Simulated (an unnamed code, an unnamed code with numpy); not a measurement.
# Band extrema and thermoelectric coefficients of SiO2, part 3 of 3

Aim: where do the bands of SiO2 have their extrema, how heavy are electrons and holes, and what Seebeck coefficient follows?

unnamed code; DFT PBEsol, scalar-relativistic, plane waves, PAW; PAW set soft_1.

So far, gap on the ground-state mesh (eV): step 2 (a first look on a coarse mesh) 5.24; step 3 (relaxing cell and atoms, k-mesh 6×4×4, smearing width 0.02 eV) 5.64; step 8 (k-mesh 6×4×4, smearing width 0.01 eV, other band count) 5.64.

### Step 9. Transport from the interpolated bands

Boltzmann transport with one relaxation time: doping only moves the chemical potential, and τ drops out of the Seebeck and Hall coefficients.

This step: DFT PBEsol, scalar-relativistic, plane waves, PAW; PAW set soft_1 (unnamed code with numpy post-processing).

Numbers from this step:

```
hole density-of-states mass at 300 K     : 1.99 m_e, all valleys
electron density-of-states mass at 300 K : 0.412 m_e, all valleys; rough where light
gap used                                 : 5.638 eV
```

Rigid bands, constant relaxation time; rows that the mesh does not resolve are left out. Transport, by row, the first 40 of 47 rows:

```tsv
T (K)	doping (cm^-3, + holes)	mu - E_VBM (eV)	S x (uV/K)	S y (uV/K)	S z (uV/K)	sigma/tau x (1/(Ω m s))	sigma/tau y (1/(Ω m s))	sigma/tau z (1/(Ω m s))	kappa_e/tau x (W/(m K s))	kappa_e/tau y (W/(m K s))	kappa_e/tau z (W/(m K s))	S² sigma/tau x (W/(m K² s))	S² sigma/tau y (W/(m K² s))	S² sigma/tau z (W/(m K² s))	R_H, B along z (cm³/C)	Lorenz number (1e-8 V²/K²)	conductivity mass (m_e)	minority/majority carriers	mean S with tau ~ 1/DOS (uV/K)
300	-1.00e21	6.379	-17	-11.8	-14.6	4.85e19	4.42e19	5.03e19	3.46e14	3.22e14	3.73e14	1.40e10	6.19e9	1.07e10	-0.00625	2.43	0.591	4.80e-109	-4.2
300	-3.00e20	6.004	-28.6	-29.5	-29.9	1.63e19	1.74e19	1.84e19	1.17e14	1.24e14	1.33e14	1.33e10	1.52e10	1.65e10	-0.0208	2.39	0.487	3.20e-102	-14.1
300	-1.00e20	5.82	-54.8	-59	-57.7	6.11e18	6.18e18	6.66e18	4.22e13	4.28e13	4.61e13	1.84e10	2.15e10	2.22e10	-0.0625	2.31	0.446	1.20e-98	-36.3
300	-1.00e19	5.662	-187.8	-193.5	-191.9	6.84e17	6.29e17	6.96e17	3.91e12	3.72e12	4.09e12	2.41e10	2.36e10	2.57e10	-0.623	1.94	0.421	5.30e-95	-151.9
300	-3.00e18	5.622	-284.1	-289.7	-287.8	2.08e17	1.89e17	2.10e17	1.14e12	1.08e12	1.19e12	1.68e10	1.58e10	1.74e10	-2.08	1.87	0.418	8.40e-94	-243.3
300	-1.00e18	5.591	-376.5	-382.1	-380.1	6.95e16	6.29e16	7.00e16	3.76e11	3.55e11	3.93e11	9.85e9	9.18e9	1.01e10	-6.23	1.85	0.418	8.40e-93	-334.1
300	-1.00e17	5.53	-573.8	-579.4	-577.4	6.96e15	6.29e15	7.01e15	3.75e10	3.53e10	3.91e10	2.29e9	2.11e9	2.34e9	-62.3	1.84	0.417	8.80e-91	-530.8
300	1.00e17	0.1695	767.6	796.1	805.1	6.78e15	4.74e14	6.11e14	3.18e10	3.17e9	3.92e9	4.00e9	3.01e8	3.96e8	61.4	1.65	1.07	8.80e-91	714
300	1.00e18	0.1098	569.3	597.8	606.8	6.78e16	4.74e15	6.11e15	3.18e11	3.17e10	3.92e10	2.20e10	1.69e9	2.25e9	6.14	1.65	1.08	8.80e-93	515.7
300	3.00e18	0.0812	474.9	503.4	512.5	2.03e17	1.42e16	1.83e16	9.53e11	9.53e10	1.18e11	4.57e10	3.60e9	4.82e9	2.05	1.65	1.08	9.70e-94	421.4
300	1.00e19	0.0493	372	400.8	409.8	6.71e17	4.73e16	6.11e16	3.17e12	3.19e11	3.92e11	9.29e10	7.60e9	1.03e10	0.613	1.66	1.08	8.50e-95	318.8
300	3.00e19	0.0188	279.9	309.2	317.9	1.97e18	1.41e17	1.84e17	9.47e12	9.67e11	1.18e12	1.55e11	1.35e10	1.86e10	0.204	1.69	1.1	8.70e-96	227.3
300	1.00e20	-0.0194	184.3	215.9	222.5	6.16e18	4.61e17	6.15e17	3.11e13	3.34e12	4.01e12	2.09e11	2.15e10	3.04e10	0.0607	1.77	1.17	6.00e-97	133.6
300	3.00e20	-0.0656	109.3	149.6	145.6	1.58e19	1.33e18	1.85e18	8.79e13	1.07e13	1.28e13	1.88e11	2.97e10	3.93e10	0.0198	1.96	1.34	3.30e-98	61.3
300	1.00e21	-0.141	54.2	114.8	94.7	3.55e19	4.56e18	5.71e18	2.35e14	3.73e13	4.96e13	1.04e11	6.01e10	5.13e10	0.00576	2.34	1.85	5.40e-100	3.7
600	-1.00e21	6.375	-31.9	-24	-28.1	4.80e19	4.39e19	5.03e19	6.91e14	6.32e14	7.25e14	4.87e10	2.53e10	3.97e10	-0.00629	2.4	0.594	7.70e-55	-8.6
600	-3.00e20	5.997	-57.8	-56.6	-57.4	1.61e19	1.71e19	1.82e19	2.26e14	2.31e14	2.50e14	5.39e10	5.48e10	6.00e10	-0.0208	2.29	0.492	3.80e-51	-30.6
600	-1.00e20	5.807	-104.4	-109.3	-108	5.96e18	6.10e18	6.55e18	7.58e13	7.69e13	8.30e13	6.49e10	7.28e10	7.64e10	-0.0626	2.11	0.454	4.50e-49	-73.3
600	-3.00e19	5.688	-183.9	-190.7	-188.8	1.90e18	1.86e18	2.02e18	2.19e13	2.19e13	2.37e13	6.42e10	6.77e10	7.21e10	-0.208	1.94	0.438	1.50e-47	-146.8
600	-1.00e19	5.614	-270.5	-277.8	-275.7	6.47e17	6.23e17	6.81e17	7.12e12	7.08e12	7.68e12	4.73e10	4.81e10	5.17e10	-0.625	1.87	0.433	1.90e-46	-230.3
600	-3.00e18	5.545	-371.3	-378.7	-376.6	1.96e17	1.87e17	2.05e17	2.11e12	2.10e12	2.28e12	2.70e10	2.68e10	2.90e10	-2.08	1.84	0.432	2.40e-45	-329.6
600	-1.00e18	5.486	-465.1	-472.6	-470.4	6.53e16	6.24e16	6.83e16	7.03e11	6.97e11	7.56e11	1.41e10	1.39e10	1.51e10	-6.25	1.83	0.431	2.20e-44	-422.9
600	-1.00e17	5.367	-663.1	-670.6	-668.4	6.54e15	6.24e15	6.84e15	7.02e10	6.96e10	7.55e10	2.88e9	2.81e9	3.05e9	-62.5	1.83	0.431	2.30e-42	-620.8
600	1.00e17	0.4085	873	949.1	957.2	4.28e15	4.55e14	6.05e14	4.22e10	7.39e9	1.17e10	3.26e9	4.10e8	5.54e8	59.9	1.91	1.58	2.30e-42	808.2
600	1.00e18	0.2894	674.6	750.7	758.8	4.28e16	4.55e15	6.05e15	4.22e11	7.39e10	1.17e11	1.95e10	2.56e9	3.48e9	5.99	1.91	1.58	2.30e-44	609.8
600	3.00e18	0.2325	580	656.2	664.3	1.28e17	1.36e16	1.81e16	1.27e12	2.22e11	3.50e11	4.31e10	5.88e9	8.01e9	2	1.92	1.59	2.50e-45	515.3
600	1.00e19	0.1699	476.7	552.9	561	4.26e17	4.55e16	6.05e16	4.22e12	7.38e11	1.17e12	9.67e10	1.39e10	1.90e10	0.598	1.92	1.59	2.20e-46	411.8
600	3.00e19	0.1121	383.1	459.6	467.7	1.26e18	1.36e17	1.81e17	1.26e13	2.21e12	3.51e12	1.85e11	2.88e10	3.97e10	0.199	1.93	1.6	2.40e-47	318
600	1.00e20	0.0465	283.1	360.5	368.6	4.05e18	4.53e17	6.04e17	4.16e13	7.30e12	1.17e13	3.25e11	5.89e10	8.21e10	0.0595	1.98	1.65	2.10e-48	217.3
600	3.00e20	-0.0189	198.6	277.5	286.5	1.10e19	1.36e18	1.81e18	1.21e14	2.14e13	3.54e13	4.35e11	1.04e11	1.48e11	0.0197	2.08	1.79	1.90e-49	130.4
600	1.00e21	-0.1047	125.2	200.6	218.4	2.82e19	4.54e18	5.99e18	3.59e14	6.50e13	1.14e14	4.41e11	1.82e11	2.86e11	0.00585	2.32	2.19	1.10e-50	48.4
900	-1.00e21	6.367	-46.9	-37	-42	4.76e19	4.35e19	4.99e19	1.01e15	9.20e14	1.05e15	1.05e11	5.96e10	8.78e10	-0.0063	2.35	0.6	1.50e-36	-13.7
900	-3.00e20	5.985	-85.4	-82	-83.9	1.60e19	1.67e19	1.79e19	3.24e14	3.18e14	3.51e14	1.17e11	1.12e11	1.26e11	-0.0209	2.18	0.501	7.10e-34	-47.9
900	-1.00e20	5.785	-145	-148.2	-147.7	5.80e18	5.96e18	6.40e18	1.07e14	1.05e14	1.15e14	1.22e11	1.31e11	1.40e11	-0.0627	2	0.465	2.80e-32	-105.4
900	-3.00e19	5.645	-233.2	-238.7	-237.4	1.82e18	1.82e18	1.97e18	3.11e13	3.07e13	3.35e13	9.89e10	1.04e11	1.11e11	-0.209	1.88	0.452	5.70e-31	-190.6
900	-1.00e19	5.546	-323	-329.2	-327.6	6.16e17	6.11e17	6.62e17	1.02e13	1.01e13	1.10e13	6.42e10	6.62e10	7.11e10	-0.627	1.84	0.448	6.10e-30	-279
900	-3.00e18	5.447	-425	-431.4	-429.8	1.86e17	1.84e17	1.99e17	3.05e12	3.01e12	3.29e12	3.35e10	3.42e10	3.68e10	-2.09	1.83	0.446	7.30e-29	-380.4
900	-1.00e18	5.361	-519.1	-525.6	-524	6.20e16	6.12e16	6.65e16	1.02e12	1.00e12	1.09e12	1.67e10	1.69e10	1.82e10	-6.26	1.82	0.446	6.70e-28	-474.4
900	-1.00e17	5.181	-717.3	-723.9	-722.2	6.20e15	6.12e15	6.65e15	1.01e11	1.00e11	1.09e11	3.19e9	3.21e9	3.47e9	-62.6	1.82	0.445	6.70e-26	-672.5
900	1.00e17	0.6864	959.9	1036	1064	2.75e15	4.24e14	6.17e14	4.71e10	8.37e9	1.46e10	2.53e9	4.55e8	6.99e8	58.3	2.05	2.23	6.70e-26	877.8
```

Mean of the diagonal. Table of Seebeck coefficient by p-type doping:

```tsv
p-type doping (cm^-3)	300 K (μV/K)	600 K (μV/K)	900 K (μV/K)
1.0e17	790	926	1020
1.0e18	591	728	822
3.0e18	497	634	727
1.0e19	394	530	624
3.0e19	302	437	529
1.0e20	208	337	428
3.0e20	135	254	338
1.0e21	87.9	181	249
```

The density of states has structure finer than the step of the table below, so its rows give means over 0.25 eV, whole bins alone (the curve runs from -1.5 to 7.1 eV). Peaks (eV: height): -0.420: 12.2.

The density of states by energy, zero at the valence-band maximum; means over each step:

energy (eV), density of states (states/eV/cell) and a bar:
```
    -1.25        5.0 ################
    -1.00        4.9 ###############
    -0.75        6.4 ####################
    -0.50        9.7 ##############################
    -0.25        4.1 #############
     0.00        0.3 #
     0.25        0.0 
     0.50        0.0 
     0.75        0.0 
     1.00        0.0 
     1.25        0.0 
     1.50        0.0 
     1.75        0.0 
     2.00        0.0 
     2.25        0.0 
     2.50        0.0 
     2.75        0.0 
     3.00        0.0 
     3.25        0.0 
     3.50        0.0 
     3.75        0.0 
     4.00        0.0 
     4.25        0.0 
     4.50        0.0 
     4.75        0.0 
     5.00        0.0 
     5.25        0.0 
     5.50        0.0 
     5.75        0.1 
     6.00        0.1 
     6.25        0.2 #
     6.50        0.3 #
     6.75        0.4 #
```

Settings: bands on 10×8×10 points, 1142 star functions (5 a point), sums on 60×48×55; no shift of the gap.

The thermal density-of-states mass of electrons, 0.41 mₑ, agrees with 0.41 mₑ from the curvature and the valley count.

### Step 10. Results

```yaml
gap: 5.638 eV, direct
valence_band_maximum: Γ
conduction_band_minimum: Γ
electron_masses_m: 0.39, 0.416, 0.418
hole_masses_m: 0.395, 4.02, 5.15
seebeck_coefficient_at_300_k_n_type_1e19_cm_minus3_x_y_z: -188, -194, -192 µV/K
seebeck_coefficient_at_300_k_p_type_1e19_cm_minus3_x_y_z: 372, 401, 410 µV/K
```

SiO2 has a direct gap of 5.64 eV at this level, from Γ to Γ, with conductivity masses of 0.41 mₑ (from the curvature) for electrons and 1.0 mₑ for holes. The conduction valley is nearly isotropic. At 1e20 cm⁻³ and 300 K the power factor over τ is larger for holes, by a factor of 4.2; equal relaxation times are assumed, which favours heavy bands. Between 1e17 and 1e18 cm⁻³ the Seebeck coefficient of holes falls by 198 µV/K, the (k/e) ln 10 = 198 µV/K a decade of a non-degenerate gas. Semilocal functionals usually give gaps that are too small, and light masses that are too light along with them. The PAW files were made for PBE, whichever functional acts on the valence electrons.

Measured cost of this study's runs, whether or not they are used above (unnamed code, PBEsol, SiO2, 12 atoms, cutoff 600 eV), all on 4 threads of Arm Neoverse V2, shared host:

| run | k-mesh | dense mesh | runs | wall time |
| --- | --- | --- | --- | --- |
| SCF | 4×4×4 | – | 1 | 2.5 s |
| cell relaxation | 6×4×4 | – | 2 | 18 to 19 s each |
| SCF, dense-mesh levels and bands, from a saved state | 6×4×4 | 10×8×10 | 1 | 19 s |
| SCF and states at listed k-points, from a saved state | 6×4×4 | – | 3 | 4.4 to 14 s each |

Each time is that of one step. Some steps read the files of earlier runs, which need not all be listed here.

[Launcher and loader lines and one remark on files are left out of these logs.]

[Logs are printed without paths, hosts, clocks, repeated set-up lines and the standing remarks that a program may print on its own settings, such as how far it seeks lower states.]

[Hosts, paths, dates, database ids (printed as entryN), source tags and the programs' standing remarks are cut or masked in the printed files.]
